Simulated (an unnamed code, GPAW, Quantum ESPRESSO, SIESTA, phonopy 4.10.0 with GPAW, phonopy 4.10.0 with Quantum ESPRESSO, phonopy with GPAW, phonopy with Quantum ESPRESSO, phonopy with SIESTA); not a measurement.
# LiMg (Pm-3m once relaxed): phonons from several programs

Wanted: supercells of LiMg (Pm-3m once relaxed) of one size, with several sources of forces.

Program: Quantum ESPRESSO 7.5. Level of theory: DFT LDA, scalar-relativistic, plane waves, JTH PAW pseudopotentials (first level). Results are calculated unless marked as measured.

This is a report of a sequence of runs, with most program output left out.

### Step 1. The starting structure

It takes space group P4/mmm (No. 123, tetragonal). Conventional cell: a = 3.378 Å, b = 3.378 Å, c = 3.553 Å, α = 90.00°, β = 90.00°, γ = 90.00°. Li has 8 Mg at 2.98 Å nearest. Mg has 8 Li at 2.98 Å nearest. Farther neighbours are not listed.

Coordinates:

```cif
data_structure
_symmetry_space_group_name_H-M 'P 1'
_symmetry_Int_Tables_number 1
_cell_length_a 3.3782
_cell_length_b 3.3782
_cell_length_c 3.5526
_cell_angle_alpha 90.000
_cell_angle_beta 90.000
_cell_angle_gamma 90.000
_cell_volume 40.54
loop_
_atom_site_label
_atom_site_type_symbol
_atom_site_fract_x
_atom_site_fract_y
_atom_site_fract_z
_atom_site_occupancy
Li1 Li 0.00000 0.00000 0.00000 1
Mg2 Mg 0.50000 0.50000 0.50000 1
```

### Step 2. A probe with smearing

A cheap run with smearing and empty bands tells whether the crystal has a gap, which sets the smearing width and the k meshes later on.

This step: DFT LDA, scalar-relativistic, plane waves, PAW; PAW set soft_1 (unnamed code).

The input, input.yaml:

```yaml
crystal:
  lattice:
    - [3.378185, 0.0, 0.0]
    - [0.0, 3.378185, 0.0]
    - [0.0, 0.0, 3.55261]
  atoms:
    - { symbol: Li, position: [0.0, 0.0, 0.0] }
    - { symbol: Mg, position: [0.5, 0.5, 0.5] }
kpoints:
  mp_grid: { grid: [6, 6, 6] }
hamiltonian:
  xc: lda
  pseudopotentials: { kind: paw, paw: { folder: soft_1 }, xc_functional: pbe }
scf:
  occupations: { method: gaussian, width: 0.1 }
output:
  forces: true
  stress: true
  eigenvalues: true
```

Started as:

```bash
$ dft run input.yaml --threads 4 --pin off --max-ram 9216MiB --backend cpu --events-out ev --progress --plain --runs-dir out
```

Wall time 0.35 s (4 threads of Arm Neoverse V2, shared host); peak memory 0.26 GiB.

Worked out from the results:

```yaml
pressure: -1.642 GPa
volume_per_atom: 20.27 Å³
gap_on_the_k_mesh: 0 eV
```

No gap opens on this mesh, so smearing is kept; the start stands at -1.6 GPa.

### Step 3. The level's own cell, Quantum ESPRESSO LDA

A level has its own equilibrium cell, which is sought here; levels that aren't relaxed below take the first one's cell. Plane waves with JTH PAW potentials: the basis doesn't move with the atoms and converges with the cutoff.

This step: DFT LDA, scalar-relativistic, plane waves, JTH PAW pseudopotentials (Quantum ESPRESSO 7.5).

The input, relax.py:

```python
import os
import numpy as np
from ase.io import read, write
from ase.calculators.espresso import Espresso, EspressoProfile
from ase.constraints import FixSymmetry
from ase.optimize import BFGS
from ase.filters import FrechetCellFilter

def calculator(label):
    return Espresso(profile=EspressoProfile(command='mpirun -n 4 pw.x -nk 4', pseudo_dir=os.path.abspath('pseudo')), directory=label,
                    pseudopotentials={'Li': 'Li.upf', 'Mg': 'Mg.upf'}, kpts=(12, 12, 12),
                    input_data=dict(ecutwfc=68.0, ecutrho=340.0, occupations='smearing', smearing='fd', degauss=0.00735, conv_thr=1e-10,
                                    mixing_beta=0.7, electron_maxstep=200, tprnfor=True, tstress=True))

atoms = read('POSCAR')
atoms.set_constraint(FixSymmetry(atoms, symprec=1e-3))
atoms.calc = calculator('relax')
opt = BFGS(FrechetCellFilter(atoms), trajectory='relax.traj')
if not opt.run(fmax=0.002, steps=80):
    raise RuntimeError('relaxation not converged')
print('cell', atoms.cell.cellpar().round(4), 'volume per atom', round(atoms.get_volume() / len(atoms), 4))
```

The input, POSCAR:

```
Li Mg
 1.0000000000000000
     3.3781850000000002    0.0000000000000000    0.0000000000000000
     0.0000000000000000    3.3781850000000002    0.0000000000000000
     0.0000000000000000    0.0000000000000000    3.5526100000000000
 Li  Mg 
   1   1
Direct
  0.0000000000000000  0.0000000000000000  0.0000000000000000
  0.5000000000000000  0.5000000000000000  0.5000000000000000
```

Started as:

```bash
$ python relax.py
```

Step by step:

| step | energy less that of the first step (eV) | volume (Å³) |
| --- | --- | --- |
| 1 | 0.0000 | 40.54 |
| 2 | -0.0018 | 40.36 |
| 3 | -0.0140 | 37.76 |
| 4 | -0.0141 | 37.94 |
| 5 | -0.0141 | 37.96 |
| 6 | -0.0147 | 38.19 |
| 7 | -0.0152 | 38.23 |
| 8 | -0.0156 | 38.10 |
| 9 | -0.0156 | 37.98 |
| 10 | -0.0156 | 37.93 |

| conventional cell, symmetrised | before | after | change |
| --- | --- | --- | --- |
| a (Å) | 3.378 | 3.360 | -0.5 % |
| b (Å) | 3.378 | 3.360 | -0.5 % |
| c (Å) | 3.553 | 3.360 | -5.4 % |
| volume (Å³/atom) | 20.27 | 18.97 | -6.4 % |

The relaxed structure:

```xyz
2
Lattice="3.3604 0.0000 0.0000 0.0000 3.3604 0.0000 0.0000 0.0000 3.3592" Properties=species:S:1:pos:R:3 pbc="T T T"
Li    0.0000    0.0000    0.0000
Mg    1.6802    1.6802    1.6796
```

Numbers from this step:

* volume per atom: 18.97 Å³

The cutoff is raised for this step, since the stress converges more slowly than the forces and a low one would shrink the cell.

### Step 4. Forces on displaced supercells, Quantum ESPRESSO LDA (own cell)

Moving one atom of a 2×2×2 supercell by 0.01 Å and reading all forces gives a row of force constants; symmetry keeps the number of cells small.

The input, forces.py:

```python
import os
import numpy as np
from ase.io import read, write
from ase.calculators.espresso import Espresso, EspressoProfile
from glob import glob

def calculator(label):
    return Espresso(profile=EspressoProfile(command='mpirun -n 4 pw.x -nk 4', pseudo_dir=os.path.abspath('pseudo')), directory=label,
                    pseudopotentials={'Li': 'Li.upf', 'Mg': 'Mg.upf'}, kpts=(5, 5, 5),
                    input_data=dict(ecutwfc=50.0, ecutrho=250.0, occupations='smearing', smearing='fd', degauss=0.00735, conv_thr=1e-10,
                                    mixing_beta=0.7, electron_maxstep=200, tprnfor=True, tstress=False))

forces = []
for name in sorted(glob('POSCAR-*')):
    atoms = read(name, format='vasp')
    atoms.calc = calculator(name.replace('POSCAR', 'disp'))
    forces.append(atoms.get_forces())
    print(name, 'energy', round(atoms.get_potential_energy(), 6), 'eV  largest force', round(float(abs(forces[-1]).max()), 5), 'eV/A', flush=True)
np.save('forces.npy', np.array(forces))
```

The input, POSCAR:

```
Li Mg
 1.0000000000000000
     3.3599934425926095    0.0000000000000000    0.0000000000000000
     0.0000000000000000    3.3599934425926095    0.0000000000000000
     0.0000000000000000    0.0000000000000000    3.3599934425926099
 Li  Mg 
   1   1
Direct
  0.0000000000000000  0.0000000000000000  0.0000000000000000
  0.5000000000000000  0.5000000000000000  0.5000000000000000
```

The input, displace.py:

```python
import phonopy
from phonopy.interface.calculator import read_crystal_structure, write_supercells_with_displacements

cell, info = read_crystal_structure('POSCAR', interface_mode='vasp')
ph = phonopy.Phonopy(cell, supercell_matrix=[2, 2, 2], primitive_matrix='P')
ph.generate_displacements(distance=0.01)
write_supercells_with_displacements('vasp', ph.supercell, ph.supercells_with_displacements)
ph.save('phonopy_disp.yaml')
print(len(ph.supercells_with_displacements), 'displaced supercells of', len(ph.supercell), 'atoms')
```

Started as:

```bash
$ python displace.py
$ python forces.py
```

The largest force components lie between 0.024 and 0.025 eV/Å. The forces are taken at 50 Ry, well under the cutoff of the relaxation, so they carry a larger basis error.

### Step 5. Force constants by phonopy, Quantum ESPRESSO LDA (own cell)

Forces over shifts give the constants, symmetry fills in the rest, and the drift of the forces is removed so that the acoustic modes vanish at Γ. Only wavevectors that fit the supercell are exact.

The input, phonons.py:

```python
import numpy as np
import phonopy

ph = phonopy.load('phonopy_disp.yaml', produce_fc=False, is_nac=False)
f = np.load('forces.npy')
ph.forces = f - f.mean(axis=1, keepdims=True)
ph.produce_force_constants()
ph.symmetrize_force_constants()
ph.run_mesh([2, 2, 2], is_gamma_center=True)
for q, w, x in zip(ph.mesh.qpoints, ph.mesh.weights, ph.mesh.frequencies):
    print('q', np.round(q, 4), 'weight', w, 'THz', np.round(x, 3))
ph.run_mesh([15, 15, 15], is_gamma_center=True)
ph.run_thermal_properties(temperatures=[100, 300], cutoff_frequency=0.05)
for t, F, S, C in zip(*ph.thermal_properties.thermal_properties):
    print(f'T {t:.0f} K  F {F:.3f} kJ/mol  S {S:.3f} J/K/mol  Cv {C:.3f} J/K/mol')
```

Started as:

```bash
$ python phonons.py
```

Worked out from the results:

- share of modes beyond 3i cm⁻¹ on the dense interpolated mesh: 0
- mean frequency: 228 cm⁻¹
- Debye temperature (second moment): 457 K
- logarithmic mean frequency: 206.7 cm⁻¹
- lowest frequency on the path: 0 cm⁻¹
- highest optical zone-centre mode (no LO-TO term): 330.2 cm⁻¹
- lowest optical zone-centre mode: 330.2 cm⁻¹
- lowest mode on the q mesh (acoustic ones at the zone centre apart): 107.6 cm⁻¹
- zero-point energy per atom: 42.41 meV
- heat capacity at 300 K: 22.32 J/(mol atoms K)
- vibrational entropy at 300 K: 26.55 J/(mol atoms K)

No LO-TO term; unit eigenvectors of the mass-weighted matrix. The modes at Γ (shares of kinetic energy by element, %):

| mode | frequency (cm⁻¹) | symmetry | Li % | Mg % |
| --- | --- | --- | --- | --- |
| 1 | 0.0 | T1u | 22 | 78 |
| 2 | 0.0 | T1u | 22 | 78 |
| 3 | 0.0 | T1u | 22 | 78 |
| 4 | 330.2 | T1u | 78 | 22 |
| 5 | 330.2 | T1u | 78 | 22 |
| 6 | 330.2 | T1u | 78 | 22 |

Displacements in mode 5 (330.2 cm⁻¹), the largest set to 1:
```
Li1  0.00  1.00  0.00
Mg2  0.00 -0.29  0.00
```

Frequencies (cm⁻¹) at each irreducible wavevector; negative means imaginary. Frequencies by wavevector:

| q (fractions) | star | mode 1 | mode 2 | mode 3 | mode 4 | mode 5 | mode 6 |
| --- | --- | --- | --- | --- | --- | --- | --- |
| 0 0 0 | 1 | 0 | 0 | 0 | 330.2 | 330.2 | 330.2 |
| -0.5 0 0 | 3 | 159.4 | 159.4 | 170.3 | 291.5 | 311 | 311 |
| -0.5 -0.5 0 | 3 | 107.6 | 107.6 | 164 | 312 | 333.9 | 333.9 |
| -0.5 -0.5 -0.5 | 1 | 185 | 185 | 185 | 309.8 | 309.8 | 309.8 |

Phonopy, no LO-TO term. The phonon branches at the labelled points (cm⁻¹):

| point | branch 1 | branch 2 | branch 3 | branch 4 | branch 5 | branch 6 |
| --- | --- | --- | --- | --- | --- | --- |
| Γ | 0 | 0 | 0 | 330 | 330 | 330 |
| halfway | 109 | 109 | 112 | 315 | 322 | 322 |
| X | 159 | 159 | 170 | 292 | 311 | 311 |
| halfway | 131 | 140 | 162 | 312 | 315 | 324 |
| M | 108 | 108 | 164 | 312 | 334 | 334 |
| halfway | 76 | 137 | 166 | 299 | 317 | 334 |
| Γ | 0 | 0 | 0 | 330 | 330 | 330 |
| halfway | 129 | 129 | 162 | 308 | 323 | 323 |
| R | 185 | 185 | 185 | 310 | 310 | 310 |
| halfway | 136 | 144 | 172 | 309 | 319 | 326 |
| X | 159 | 159 | 170 | 292 | 311 | 311 |
| jump to R | 185 | 185 | 185 | 310 | 310 | 310 |
| halfway | 148 | 148 | 175 | 311 | 324 | 324 |
| M | 108 | 108 | 164 | 312 | 334 | 334 |

Phonopy on the run's constants, 17x17x17 mesh, Gaussian sigma 2.6 cm-1. Phonon density of states against wavenumber; read off at these points; values in 1/cm⁻¹/cell:

| wavenumber (cm⁻¹) | Li | Mg |
| --- | --- | --- |
| -10.0 | 0 | 0 |
| 0.0 | 2.0e-5 | 6.7e-5 |
| 10.0 | 0 | 0 |
| 20.0 | 7.9e-5 | 3.0e-4 |
| 30.0 | 1.2e-4 | 4.3e-4 |
| 40.0 | 3.8e-4 | 0.00139 |
| 50.0 | 2.6e-4 | 9.6e-4 |
| 60.0 | 8.5e-4 | 0.00330 |
| 70.0 | 7.0e-4 | 0.00278 |
| 80.0 | 0.00105 | 0.00441 |
| 90.0 | 0.00159 | 0.00693 |
| 100.0 | 0.00219 | 0.00992 |
| 110.0 | 0.00365 | 0.0176 |
| 120.0 | 0.00359 | 0.0191 |
| 130.0 | 0.00415 | 0.0262 |
| 140.0 | 0.00374 | 0.0298 |
| 150.0 | 0.00359 | 0.0401 |
| 160.0 | 0.00191 | 0.0610 |
| 164.1 | 0.00131 | 0.0752 |
| 170.0 | 4.6e-4 | 0.0300 |
| 180.0 | 7.3e-5 | 0.00832 |
| 190.0 | 0 | 1.1e-4 |
| 200.0 | 0 | 0 |
| 210.0 | 0 | 0 |
| 220.0 | 0 | 0 |
| 230.0 | 0 | 0 |
| 240.0 | 0 | 0 |
| 250.0 | 0 | 0 |
| 260.0 | 0 | 0 |
| 270.0 | 0 | 0 |
| 280.0 | 0 | 0 |
| 290.0 | 6.0e-4 | 1.0e-5 |
| 300.0 | 0.0320 | 8.1e-4 |
| 310.0 | 0.104 | 0.00318 |
| 312.9 | 0.118 | 0.00488 |
| 320.0 | 0.0822 | 0.0104 |
| 330.0 | 0.0700 | 0.0152 |
| 340.0 | 7.0e-4 | 1.7e-4 |
| 350.0 | 0 | 0 |

Harmonic thermodynamic functions per atom, summed by phonopy over a mesh off the zone centre; melting is ignored. Thermodynamic functions:

| T (K) | F_vib (meV/atom) | S (J/mol-atom/K) | C_V (J/mol-atom/K) |
| --- | --- | --- | --- |
| 0 | 42.41 | 0 | 0 |
| 50 | 42.2 | 1.572 | 4.167 |
| 100 | 40.08 | 6.905 | 11.77 |
| 200 | 26.99 | 17.99 | 19.67 |
| 300 | 3.7 | 26.55 | 22.32 |
| 400 | -27.37 | 33.14 | 23.41 |
| 500 | -64.55 | 38.43 | 23.94 |
| 600 | -106.7 | 42.82 | 24.24 |
| 700 | -153.1 | 46.57 | 24.42 |
| 800 | -203.1 | 49.84 | 24.54 |
| 900 | -256.3 | 52.74 | 24.63 |
| 1000 | -312.3 | 55.34 | 24.68 |

The lowest mode on the 2×2×2 mesh, acoustic ones at Γ apart, lies at 108 cm⁻¹.

### Step 6. Relaxing the cell, GPAW LDA

A level has its own equilibrium cell, which is sought here; levels that aren't relaxed below take the first one's cell. Plane waves don't move with the atoms and converge with the cutoff; the PAW setups add fixed atomic parts.

This step: DFT LDA, scalar-relativistic, plane waves, GPAW PAW setups (GPAW 26.7.0).

The input, relax.py:

```python
import os
import numpy as np
from ase.io import read, write
from gpaw import GPAW, PW, FermiDirac
from ase.constraints import FixSymmetry
from ase.optimize import BFGS
from ase.filters import FrechetCellFilter

def calculator(label):
    return GPAW(mode=PW(850), xc='LDA', kpts={'size': (12, 12, 12), 'gamma': True}, occupations=FermiDirac(0.1),
                convergence={'forces': 1e-4, 'density': 1e-7}, maxiter=200, txt=label + '.txt')

atoms = read('POSCAR')
atoms.set_constraint(FixSymmetry(atoms, symprec=1e-3))
atoms.calc = calculator('relax')
opt = BFGS(FrechetCellFilter(atoms), trajectory='relax.traj')
if not opt.run(fmax=0.002, steps=80):
    raise RuntimeError('relaxation not converged')
print('cell', atoms.cell.cellpar().round(4), 'volume per atom', round(atoms.get_volume() / len(atoms), 4))
```

POSCAR is that of step 4.

Started as:

```bash
$ mpirun -n 4 gpaw python relax.py
```

The steps of the relaxation:

| step | energy less that of the first step (eV) | volume (Å³) |
| --- | --- | --- |
| 1 | 0.0000 | 37.93 |
| 2 | 0.0000 | 37.94 |
| 3 | 0.0000 | 38.05 |

| conventional cell, symmetrised | before | after | change |
| --- | --- | --- | --- |
| a (Å) | 3.360 | 3.363 | +0.1 % |
| b (Å) | 3.360 | 3.363 | +0.1 % |
| c (Å) | 3.360 | 3.363 | +0.1 % |
| volume (Å³/atom) | 18.97 | 19.02 | +0.3 % |

Final coordinates:

```
CELL_PARAMETERS angstrom
3.36344 0.00000 0.00000
0.00000 3.36344 0.00000
0.00000 0.00000 3.36344
ATOMIC_POSITIONS crystal
Li 0.00000 0.00000 0.00000
Mg 0.50000 0.50000 0.50000
```

Numbers from this step:

```
volume per atom : 19.02 Å³
```

Its volume is 0.3 % above that of the first level. The cutoff is raised for this step, since the stress converges more slowly than the forces and a low one would shrink the cell.

### Step 7. Displaced cells, GPAW LDA (own cell)

The input, forces.py:

```python
import os
import numpy as np
from ase.io import read, write
from gpaw import GPAW, PW, FermiDirac
from glob import glob
from ase.parallel import parprint, world

def calculator(label):
    return GPAW(mode=PW(650), xc='LDA', kpts={'size': (5, 5, 5), 'gamma': True}, occupations=FermiDirac(0.1),
                convergence={'forces': 1e-4, 'density': 1e-7}, maxiter=200, txt=label + '.txt')

forces = []
for name in sorted(glob('POSCAR-*')):
    atoms = read(name, format='vasp')
    atoms.calc = calculator(name.replace('POSCAR', 'disp'))
    forces.append(atoms.get_forces())
    parprint(name, 'energy', round(atoms.get_potential_energy(), 6), 'eV  largest force', round(float(abs(forces[-1]).max()), 5), 'eV/A', flush=True)
if world.rank == 0:
    np.save('forces.npy', np.array(forces))
```

The input, POSCAR:

```
Li Mg
 1.0000000000000000
     3.3634439999999981    0.0000000000000000    0.0000000000000000
     0.0000000000000000    3.3634439999999981    0.0000000000000000
     0.0000000000000000    0.0000000000000000    3.3634439999999981
 Li  Mg 
   1   1
Direct
  0.0000000000000000  0.0000000000000000  0.0000000000000000
  0.5000000000000000  0.5000000000000000  0.5000000000000000
```

displace.py is that of step 4.

Started as:

```bash
$ python displace.py
$ mpirun -n 4 gpaw python forces.py
```

Numbers from this step:

| Property | Result |
| --- | --- |
| net force left over, by displaced cell | 0, 0 eV/Å |

The largest force components lie between 0.024 and 0.025 eV/Å. The forces are taken at 650 eV, well under the cutoff of the relaxation, so they carry a larger basis error.

### Step 8. From forces to phonons, GPAW LDA (own cell)

phonons.py is that of step 5.

Started as:

```bash
$ python phonons.py
```

Numbers from this step:

```
mean frequency                                                     : 227.4 cm⁻¹
Debye temperature (second moment)                                  : 456 K
logarithmic mean frequency                                         : 205.6 cm⁻¹
highest optical zone-centre mode (no LO-TO term)                   : 329.3 cm⁻¹
lowest optical zone-centre mode                                    : 329.3 cm⁻¹
lowest mode on the q mesh (acoustic ones at the zone centre apart) : 104.4 cm⁻¹
zero-point energy per atom                                         : 42.28 meV
heat capacity at 300 K                                             : 22.33 J/(mol atoms K)
vibrational entropy at 300 K                                       : 26.67 J/(mol atoms K)
```

No LO-TO term; unit eigenvectors of the mass-weighted matrix. The modes at Γ (shares of kinetic energy by element, %):

| mode | frequency (cm⁻¹) | symmetry | Li % | Mg % |
| --- | --- | --- | --- | --- |
| 1 | 0.0 | T1u | 22 | 78 |
| 2 | 0.0 | T1u | 22 | 78 |
| 3 | 0.0 | T1u | 22 | 78 |
| 4 | 329.3 | T1u | 78 | 22 |
| 5 | 329.3 | T1u | 78 | 22 |
| 6 | 329.3 | T1u | 78 | 22 |

Frequencies (cm⁻¹) at each irreducible wavevector; negative means imaginary. Frequencies by wavevector:

| q (fractions) | star | mode 1 | mode 2 | mode 3 | mode 4 | mode 5 | mode 6 |
| --- | --- | --- | --- | --- | --- | --- | --- |
| 0 0 0 | 1 | 0 | 0 | 0 | 329.3 | 329.3 | 329.3 |
| -0.5 0 0 | 3 | 158.6 | 158.6 | 170.1 | 292.1 | 310.6 | 310.6 |
| -0.5 -0.5 0 | 3 | 104.4 | 104.4 | 163.2 | 312 | 334.4 | 334.4 |
| -0.5 -0.5 -0.5 | 1 | 183.3 | 183.3 | 183.3 | 309.7 | 309.7 | 309.7 |

Phonopy, no LO-TO term. Phonon branches along the path, in cm⁻¹:

| point | branch 1 | branch 2 | branch 3 | branch 4 | branch 5 | branch 6 |
| --- | --- | --- | --- | --- | --- | --- |
| Γ | 0 | 0 | 0 | 329 | 329 | 329 |
| halfway | 108 | 108 | 112 | 314 | 321 | 321 |
| X | 159 | 159 | 170 | 292 | 311 | 311 |
| halfway | 129 | 138 | 161 | 311 | 316 | 324 |
| M | 104 | 104 | 163 | 312 | 334 | 334 |
| halfway | 75 | 136 | 165 | 299 | 317 | 333 |
| Γ | 0 | 0 | 0 | 329 | 329 | 329 |
| halfway | 127 | 127 | 161 | 308 | 323 | 323 |
| R | 183 | 183 | 183 | 310 | 310 | 310 |
| halfway | 134 | 142 | 170 | 309 | 320 | 326 |
| X | 159 | 159 | 170 | 292 | 311 | 311 |
| jump to R | 183 | 183 | 183 | 310 | 310 | 310 |
| halfway | 145 | 145 | 174 | 311 | 324 | 324 |
| M | 104 | 104 | 163 | 312 | 334 | 334 |

Phonopy on the run's constants, 17x17x17 mesh, Gaussian sigma 2.6 cm-1. Phonon density of states against wavenumber; read off at these points; values in 1/cm⁻¹/cell:

| wavenumber (cm⁻¹) | Li | Mg |
| --- | --- | --- |
| -10.0 | 0 | 0 |
| 0.0 | 2.0e-5 | 6.7e-5 |
| 10.0 | 0 | 0 |
| 20.0 | 7.9e-5 | 2.9e-4 |
| 30.0 | 1.3e-4 | 4.5e-4 |
| 40.0 | 3.8e-4 | 0.00138 |
| 50.0 | 2.6e-4 | 9.7e-4 |
| 60.0 | 8.6e-4 | 0.00332 |
| 70.0 | 7.9e-4 | 0.00315 |
| 80.0 | 0.00110 | 0.00464 |
| 90.0 | 0.00152 | 0.00671 |
| 100.0 | 0.00211 | 0.00963 |
| 110.0 | 0.00360 | 0.0177 |
| 120.0 | 0.00356 | 0.0197 |
| 130.0 | 0.00392 | 0.0256 |
| 140.0 | 0.00375 | 0.0312 |
| 150.0 | 0.00331 | 0.0400 |
| 160.0 | 0.00164 | 0.0648 |
| 161.9 | 0.00143 | 0.0740 |
| 170.0 | 3.5e-4 | 0.0252 |
| 180.0 | 4.5e-5 | 0.00640 |
| 190.0 | 0 | 2.2e-5 |
| 200.0 | 0 | 0 |
| 210.0 | 0 | 0 |
| 220.0 | 0 | 0 |
| 230.0 | 0 | 0 |
| 240.0 | 0 | 0 |
| 250.0 | 0 | 0 |
| 260.0 | 0 | 0 |
| 270.0 | 0 | 0 |
| 280.0 | 0 | 0 |
| 290.0 | 4.7e-4 | 8.7e-6 |
| 300.0 | 0.0326 | 7.8e-4 |
| 310.0 | 0.106 | 0.00323 |
| 320.0 | 0.0811 | 0.0104 |
| 327.0 | 0.0848 | 0.0164 |
| 330.0 | 0.0698 | 0.0150 |
| 340.0 | 9.0e-4 | 2.2e-4 |
| 350.0 | 0 | 0 |

Harmonic thermodynamic functions per atom, summed by phonopy over a mesh off the zone centre; melting is ignored. Thermodynamic functions:

| T (K) | F_vib (meV/atom) | S (J/mol-atom/K) | C_V (J/mol-atom/K) |
| --- | --- | --- | --- |
| 0 | 42.28 | 0 | 0 |
| 50 | 42.07 | 1.615 | 4.242 |
| 100 | 39.91 | 6.996 | 11.82 |
| 200 | 26.71 | 18.1 | 19.69 |
| 300 | 3.3 | 26.67 | 22.33 |
| 400 | -27.89 | 33.26 | 23.41 |
| 500 | -65.2 | 38.55 | 23.94 |
| 600 | -107.5 | 42.94 | 24.24 |
| 700 | -154 | 46.7 | 24.42 |
| 800 | -204.1 | 49.97 | 24.54 |
| 900 | -257.4 | 52.86 | 24.63 |
| 1000 | -313.6 | 55.46 | 24.69 |

The highest mode goes from 334.1 cm⁻¹ in the first level to 334.4 cm⁻¹, in a cell 0.3 % larger.

(Part 1 of 2 ends here.)

[Host names and launcher messages were left out of these logs when they were recorded.]

[Logs are printed without paths, hosts, clocks, repeated set-up lines and the standing remarks that a program may print on its own settings, such as how far it seeks lower states.]

[Hosts, paths, dates, database ids (printed as entryN), source tags and the programs' standing remarks are cut or masked in the printed files.]
